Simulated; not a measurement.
# CrAgO2: parallel and opposed starts, part 2 of 2

Wanted: the moments of CrAgO2 and the energy of each order that was tried.

Plane-wave spin-polarised DFT; first run at PBEsol with U = 3.5 eV on Cr d; each input names its own settings.

So far, largest site moment (μB): step 2 (run 1 (ferro +)) 2.49; step 3 (order 2, typed as antiferro q=(0,0,1/2) +−) 2.46.

## (4) Order 3, typed as antiferro q=(1/2,1/2,1/2) +−

Level of this step: PBEsol with U = 3.5 eV on Cr d; plane-wave spin-polarised DFT, collinear, PAW, self-consistent single point; PAW set soft_1.

The density is converged from the given moments; the state reached depends on that start.

To compare like with like, the orbital state of the lowest run so far is carried over.

This order needs a doubled cell of 8 atoms.

This run holds the same structure in another cell (a 6.406 → 12.812 Å, b 6.406 → 12.460 Å, c 12.812 → 12.460 Å, α 26.9 → 13.8°, β 26.9 → 13.5°, γ 26.9 → 13.5°).

File input.yaml:

```yaml
crystal:
  lattice:
    - [2.985, 1.7233905536, 12.34]
    - [0.0, 1.7233905536, 12.34]
    - [1.4925, -0.8616952767, 12.34]
  atoms:
    - { symbol: Cr, position: [0.75, 0.5, 0.5], spin: 3.0 }
    - { symbol: Cr, position: [0.25, 0.5, 0.5], spin: -3.0 }
    - { symbol: Ag, position: [0.0, 0.0, 0.0] }
    - { symbol: Ag, position: [0.5, 0.0, 0.0] }
    - { symbol: O, position: [0.94405, 0.1119, 0.1119] }
    - { symbol: O, position: [0.44405, 0.1119, 0.1119] }
    - { symbol: O, position: [0.55595, 0.8881, 0.8881] }
    - { symbol: O, position: [0.05595, 0.8881, 0.8881] }
magnetization:
  spin_polarized: true
kpoints:
  mp_grid: { grid: [5, 10, 10] }
hamiltonian:
  xc: pbesol
  hubbard:
    occupation_matrices:
      a0_more:
        matrix:
          - [0.9852, 0.0, 0.0, 0.0, 0.0]
          - [0.0, 0.5881, 0.0, 0.0, -0.3046]
          - [0.0, 0.0, 0.5881, -0.3046, 0.0]
          - [0.0, 0.0, -0.3046, 0.7532, 0.0]
          - [0.0, -0.3046, 0.0, 0.0, 0.7532]
      a0_less:
        matrix:
          - [0.0699, 0.0, 0.0, 0.0, 0.0]
          - [0.0, 0.1739, 0.0, 0.0, 0.075]
          - [0.0, 0.0, 0.1739, 0.075, 0.0]
          - [0.0, 0.0, 0.075, 0.1479, 0.0]
          - [0.0, 0.075, 0.0, 0.0, 0.1479]
    sites:
      - { site: 0, l: d, u_eff: 3.5, starting_ns: [{ spin: up, occupation_matrix: a0_more }, { spin: down, occupation_matrix: a0_less }] }
      - { site: 1, l: d, u_eff: 3.5, starting_ns: [{ spin: up, occupation_matrix: a0_less }, { spin: down, occupation_matrix: a0_more }] }
    projectors: ortho-atomic
  pseudopotentials: { kind: paw, paw: { folder: soft_1 }, xc_functional: pbe }
scf:
  occupations: { method: fermi_dirac, width: 0.05 }
  lower_state_search: "off"
checkpoint:
  write: ground.run
  compress: false
  write_wavefunctions: false
  write_every: 100000
```

On the command line:

```sh
dft run input.yaml --threads 4 --pin off --max-ram 8192MiB --backend cpu --events-out ev --progress --plain --runs-dir out
```

Numbers of over 12 decimals in the logs are rounded to 6 here.

The log of the run:

```text
[...]
Crystal: 8 atoms, lattice volume = 95.221 Å³
Basis set: ecut = 420 eV, 1799 PW (Γ), FFT grids on a1−a3, a2−a3, a3
Bands: 58, of which v1, the nominal top of the filled ones, is band 45 counted from 1 (44 counted from 0)
Symmetry: 12 space group operations
[...]
k-points: 58 of 500
[...]
Starting moments: Σ|m| = 6 μB on 2 of 8 sites
[...]
Free energy (F): -23982.825219 eV
[...]
Internal energy: -23982.825219 eV  (E = F + TS)
E sigma→0 (E₀):  -23982.825219 eV
Fermi energy:    12.880520 eV
[...]
--- Specified on-site occupations, and those of the state reported ---
  electrons in the specified blocks: 8.7626 specified, 8.7622 found
[...]
Occupation matrices written to <dir>
[key lines of the parts left out:]
SCF converged after 14 iterations
Magnetization: 0.0000 μB (45.0000 up, 45.0000 down)
```

It took 8.8 s on 4 threads of Arm Neoverse V1, shared host; peak memory 0.77 GiB; 34 s of CPU time.

Site moment by atom:

```tsv
atom	site moment (μB)
Cr1	2.49
Cr2	-2.49
Ag3	0.00
Ag4	0.00
O5	0.05
O6	-0.05
O7	0.05
O8	-0.05
```

The run ends antiferromagnetic, with moments up to 2.49 μB, 0.851 meV an atom below the first run in free energy.

## (5) Order 4, typed as antiferro q=(0,1/2,1/2) +−

The shells start from the occupation matrices of the lowest run so far, in the hope that the orders share one orbital state.

The cell is doubled to 8 atoms to hold this order.

This run holds the same structure in another cell (a 12.812 → 6.406 Å, b 12.460 → 12.812 Å, α 13.8 → 13.5°, β 13.5 → 23.6°, γ 13.5 → 26.9°).

File input.yaml:

```yaml
crystal:
  lattice:
    - [1.4925, 0.8616952768, 6.17]
    - [-2.985, 1.7233905536, 12.34]
    - [-1.4925, -0.8616952767, 12.34]
  atoms:
    - { symbol: Cr, position: [0.5, 0.0, 0.5], spin: 3.0 }
    - { symbol: Cr, position: [0.5, 0.5, 0.5], spin: -3.0 }
    - { symbol: Ag, position: [0.0, 0.0, 0.0] }
    - { symbol: Ag, position: [0.0, 0.5, 0.0] }
    - { symbol: O, position: [0.1119, 0.0, 0.1119] }
    - { symbol: O, position: [0.1119, 0.5, 0.1119] }
    - { symbol: O, position: [0.8881, 0.0, 0.8881] }
    - { symbol: O, position: [0.8881, 0.5, 0.8881] }
magnetization:
  spin_polarized: true
kpoints:
  mp_grid: { grid: [10, 5, 10] }
hamiltonian:
  xc: pbesol
  hubbard:
    occupation_matrices:
      a0_more:
        matrix:
          - [0.9844, 0.0, 0.0, 0.0, 0.0]
          - [0.0, 0.5877, 0.0, 0.0, -0.3046]
          - [0.0, 0.0, 0.5877, -0.3046, 0.0]
          - [0.0, 0.0, -0.3046, 0.7533, 0.0]
          - [0.0, -0.3046, 0.0, 0.0, 0.7533]
      a0_less:
        matrix:
          - [0.0705, 0.0, 0.0, 0.0, 0.0]
          - [0.0, 0.1739, 0.0, 0.0, 0.075]
          - [0.0, 0.0, 0.1739, 0.075, 0.0]
          - [0.0, 0.0, 0.075, 0.1482, 0.0]
          - [0.0, 0.075, 0.0, 0.0, 0.1482]
    sites:
      - { site: 0, l: d, u_eff: 3.5, starting_ns: [{ spin: up, occupation_matrix: a0_more }, { spin: down, occupation_matrix: a0_less }] }
      - { site: 1, l: d, u_eff: 3.5, starting_ns: [{ spin: up, occupation_matrix: a0_less }, { spin: down, occupation_matrix: a0_more }] }
    projectors: ortho-atomic
  pseudopotentials: { kind: paw, paw: { folder: soft_1 }, xc_functional: pbe }
scf:
  occupations: { method: fermi_dirac, width: 0.05 }
  lower_state_search: "off"
checkpoint:
  write: ground.run
  compress: false
  write_wavefunctions: false
  write_every: 100000
```

The log of the run:

```text
[...]
Crystal: 8 atoms, lattice volume = 95.221 Å³
Basis set: ecut = 420 eV, 1859 PW (Γ), FFT grids on a1, a2−a3, −2a1+a3
Bands: 58, of which v1, the nominal top of the filled ones, is band 45 counted from 1 (44 counted from 0)
Symmetry: 4 space group operations
[...]
k-points: 156 of 500
[...]
Starting moments: Σ|m| = 6 μB on 2 of 8 sites
[...]
Free energy (F): -23982.808805 eV
[...]
Internal energy: -23982.808805 eV  (E = F + TS)
E sigma→0 (E₀):  -23982.808805 eV
Fermi energy:    12.896783 eV
[...]
--- Specified on-site occupations, and those of the state reported ---
  electrons in the specified blocks: 8.7622 specified, 8.7598 found
[...]
Occupation matrices written to <dir>
[key lines of the parts left out:]
SCF converged after 14 iterations
Magnetization: 0.0000 μB (45.0000 up, 45.0000 down)
```

The job ended after 23 s (4 threads; peak memory 1.4 GiB).

The run ends antiferromagnetic, with moments up to 2.46 μB, 1.20 meV an atom above the first run in free energy.

## (6) Start 5: ferro +

The same order again, its shells started from the orbital state of the lowest run.

File input.yaml:

```yaml
crystal:
  lattice:
    - [1.4925, 0.8616952768, 6.17]
    - [-1.4925, 0.8616952768, 6.17]
    - [0.0, -1.7233905535, 6.17]
  atoms:
    - { symbol: Cr, position: [0.5, 0.5, 0.5], spin: 3.0 }
    - { symbol: Ag, position: [0.0, 0.0, 0.0] }
    - { symbol: O, position: [0.1119, 0.1119, 0.1119] }
    - { symbol: O, position: [0.8881, 0.8881, 0.8881] }
magnetization:
  spin_polarized: true
kpoints:
  mp_grid: { grid: [10, 10, 10] }
hamiltonian:
  xc: pbesol
  hubbard:
    occupation_matrices:
      a0_more:
        matrix:
          - [0.9844, 0.0, 0.0, 0.0, 0.0]
          - [0.0, 0.5877, 0.0, 0.0, -0.3046]
          - [0.0, 0.0, 0.5877, -0.3046, 0.0]
          - [0.0, 0.0, -0.3046, 0.7533, 0.0]
          - [0.0, -0.3046, 0.0, 0.0, 0.7533]
      a0_less:
        matrix:
          - [0.0705, 0.0, 0.0, 0.0, 0.0]
          - [0.0, 0.1739, 0.0, 0.0, 0.075]
          - [0.0, 0.0, 0.1739, 0.075, 0.0]
          - [0.0, 0.0, 0.075, 0.1482, 0.0]
          - [0.0, 0.075, 0.0, 0.0, 0.1482]
    sites:
      - { site: 0, l: d, u_eff: 3.5, starting_ns: [{ spin: up, occupation_matrix: a0_more }, { spin: down, occupation_matrix: a0_less }] }
    projectors: ortho-atomic
  pseudopotentials: { kind: paw, paw: { folder: soft_1 }, xc_functional: pbe }
scf:
  occupations: { method: fermi_dirac, width: 0.05 }
  lower_state_search: "off"
checkpoint:
  write: ground.run
  compress: false
  write_wavefunctions: false
  write_every: 100000
```

The log of the run:

```text
[...]
Crystal: 4 atoms, lattice volume = 47.611 Å³
Basis set: ecut = 420 eV, 915 PW (Γ), FFT grids on a1−a3, a2−a3, a3
Bands: 29, of which v1, the nominal top of the filled ones, is band 23 counted from 1 (22 counted from 0)
Symmetry: 12 space group operations
[...]
k-points: 116 of 1000
[...]
Starting moments: Σ|m| = 3 μB on 1 of 4 sites
[...]
Free energy (F): -11991.409205 eV
[...]
Internal energy: -11991.409205 eV  (E = F + TS)
E sigma→0 (E₀):  -11991.409205 eV
Fermi energy:    12.866113 eV
[...]
--- Specified on-site occupations, and those of the state reported ---
  electrons in the specified blocks: 4.3811 specified, 4.3812 found
[...]
Occupation matrices written to <dir>
[key lines of the parts left out:]
SCF converged after 19 iterations
Magnetization: 3.0000 μB (24.0000 up, 21.0000 down)
```

The job ended after 8.6 s (4 threads; peak memory 0.52 GiB).

The run ends ferromagnetic, with moments up to 2.49 μB.

It ends on the same state as the earlier run of this order.

## (7) Run 6 (antiferro q=(0,0,1/2) +−)

An open shell under U can end in several orbital states, so this order is run again from the occupation matrices of the lowest run so far.

input.yaml: that of step 6 with these lines changed.

```diff
@@ -4,8 +4,12 @@
     - [-1.4925, 0.8616952768, 6.17]
-    - [0.0, -1.7233905535, 6.17]
+    - [0.0, -3.446781107, 12.34]
   atoms:
-    - { symbol: Cr, position: [0.5, 0.5, 0.5], spin: 3.0 }
+    - { symbol: Cr, position: [0.5, 0.5, 0.25], spin: 3.0 }
+    - { symbol: Cr, position: [0.5, 0.5, 0.75], spin: -3.0 }
     - { symbol: Ag, position: [0.0, 0.0, 0.0] }
-    - { symbol: O, position: [0.1119, 0.1119, 0.1119] }
-    - { symbol: O, position: [0.8881, 0.8881, 0.8881] }
+    - { symbol: Ag, position: [0.0, 0.0, 0.5] }
+    - { symbol: O, position: [0.1119, 0.1119, 0.05595] }
+    - { symbol: O, position: [0.1119, 0.1119, 0.55595] }
+    - { symbol: O, position: [0.8881, 0.8881, 0.44405] }
+    - { symbol: O, position: [0.8881, 0.8881, 0.94405] }
 magnetization:
@@ -13,3 +17,3 @@
 kpoints:
-  mp_grid: { grid: [10, 10, 10] }
+  mp_grid: { grid: [10, 10, 5] }
 hamiltonian:
@@ -34,2 +38,3 @@
       - { site: 0, l: d, u_eff: 3.5, starting_ns: [{ spin: up, occupation_matrix: a0_more }, { spin: down, occupation_matrix: a0_less }] }
+      - { site: 1, l: d, u_eff: 3.5, starting_ns: [{ spin: up, occupation_matrix: a0_less }, { spin: down, occupation_matrix: a0_more }] }
     projectors: ortho-atomic
```

The log of the run:

```text
[...]
Crystal: 8 atoms, lattice volume = 95.221 Å³
Basis set: ecut = 420 eV, 1851 PW (Γ), FFT grids on a1−a2, a2, −a1−a2+a3
Bands: 58, of which v1, the nominal top of the filled ones, is band 45 counted from 1 (44 counted from 0)
Symmetry: 4 space group operations
[...]
k-points: 141 of 500
[...]
Starting moments: Σ|m| = 6 μB on 2 of 8 sites
[...]
Free energy (F): -23982.808387 eV
[...]
Internal energy: -23982.808387 eV  (E = F + TS)
E sigma→0 (E₀):  -23982.808387 eV
Fermi energy:    12.883046 eV
[...]
--- Specified on-site occupations, and those of the state reported ---
  electrons in the specified blocks: 8.7622 specified, 8.7597 found
[...]
Occupation matrices written to <dir>
[key lines of the parts left out:]
SCF converged after 14 iterations
Magnetization: 0.0000 μB (45.0000 up, 45.0000 down)
```

Wall time 21 s (4 threads); peak memory 1.3 GiB; 81 s of CPU time.

The run ends antiferromagnetic, with moments up to 2.46 μB, 1.25 meV an atom above the first run in free energy.

It ends on the same state as the earlier run of this order.

## (8) The states side by side

Lowest of the starts tried; no proof of the ground state. Ranking, by row:

```tsv
typed order	final state	order kept	energy over the lowest (meV an atom)	energy (meV a magnetic atom)	largest moment (μB)	net moment (μB a cell)	atoms
antiferro q=(1/2,1/2,1/2) +-	antiferromagnetic	yes	0	0	2.489	0	8
ferro +	ferromagnetic	yes	0.851	3.405	2.491	3	4
antiferro q=(0,1/2,1/2) +-	antiferromagnetic	yes	2.052	8.207	2.458	0	8
antiferro q=(0,0,1/2) +-	antiferromagnetic	yes	2.104	8.416	2.459	0	8
```

## (9) Check by the couplings

Couplings from a run on the lowest state (constrained moments), the nearest shells, then any above a tenth of the largest J:

```tsv
pair	distance (Å)	mean J (meV)	range within the shell (meV)
Cr–Cr	2.98	0.931	0
Cr–Cr	5.17	0.103	0
Cr–Cr	5.97	-0.162	0
Cr–Cr	6.41	-0.132	0
Cr–Cr	7.07	-0.0547	0
Cr–Cr	7.67	-0.0483	0
Cr–Cr	7.90	-0.00275	0
Cr–Cr	8.76	0.00839	0
```

With E = −Σ J e·e over ordered pairs, summed pair by pair out to 11.41 Å, the orders cost (meV a magnetic atom):

```tsv
typed order	self-consistent	from the couplings
antiferro q=(1/2,1/2,1/2) +-	0.0	0.0
ferro +	3.4	3.3
antiferro q=(0,1/2,1/2) +-	8.2	9.8
antiferro q=(0,0,1/2) +-	8.4	10.1
```

## (10) Results

* lowest state found: antiferromagnetic (typed antiferro q=(1/2,1/2,1/2) +−)
* largest site moment in that state: 2.49 μB
* net moment a cell in that state: 0 μB
* next state: ferromagnetic, 3.40 meV a magnetic atom higher

Of the runs that finished, the antiferromagnetic state from the start «antiferro q=(1/2,1/2,1/2) +−» lies lowest, with moments up to 2.49 μB, 3.4 meV a magnetic atom below the next, a ferromagnetic state. The moments on Cr change by no more than 2 % between the orders, so they keep their size. The couplings rank the orders as the self-consistent runs do; the largest miss is 1.67 meV, on an order at 8.42 meV.

What this leaves open: Only 4 distinct end states were reached, which is no proof of the ground state: further patterns and wavevectors are not in the ranking. The cell is a database entry; whether it is the phase that this substance takes at low temperature was not checked, so the results belong to this structure alone. The program's own search for lower states was off in the run that this rests on.

[Logs and program files are shortened in this print: banners, set-up blocks, solver, clock and traceback lines can be left out without a mark of their own.]

[Logs are printed without paths, hosts, clocks, repeated set-up lines and the standing remarks that a program may print on its own settings, such as how far it seeks lower states.]

[Hosts, paths, dates, database ids (printed as entryN), source tags and the programs' standing remarks are cut or masked in the printed files.]

[Where a cell is said to come from a database of computed structures, the database is the Materials Project.]
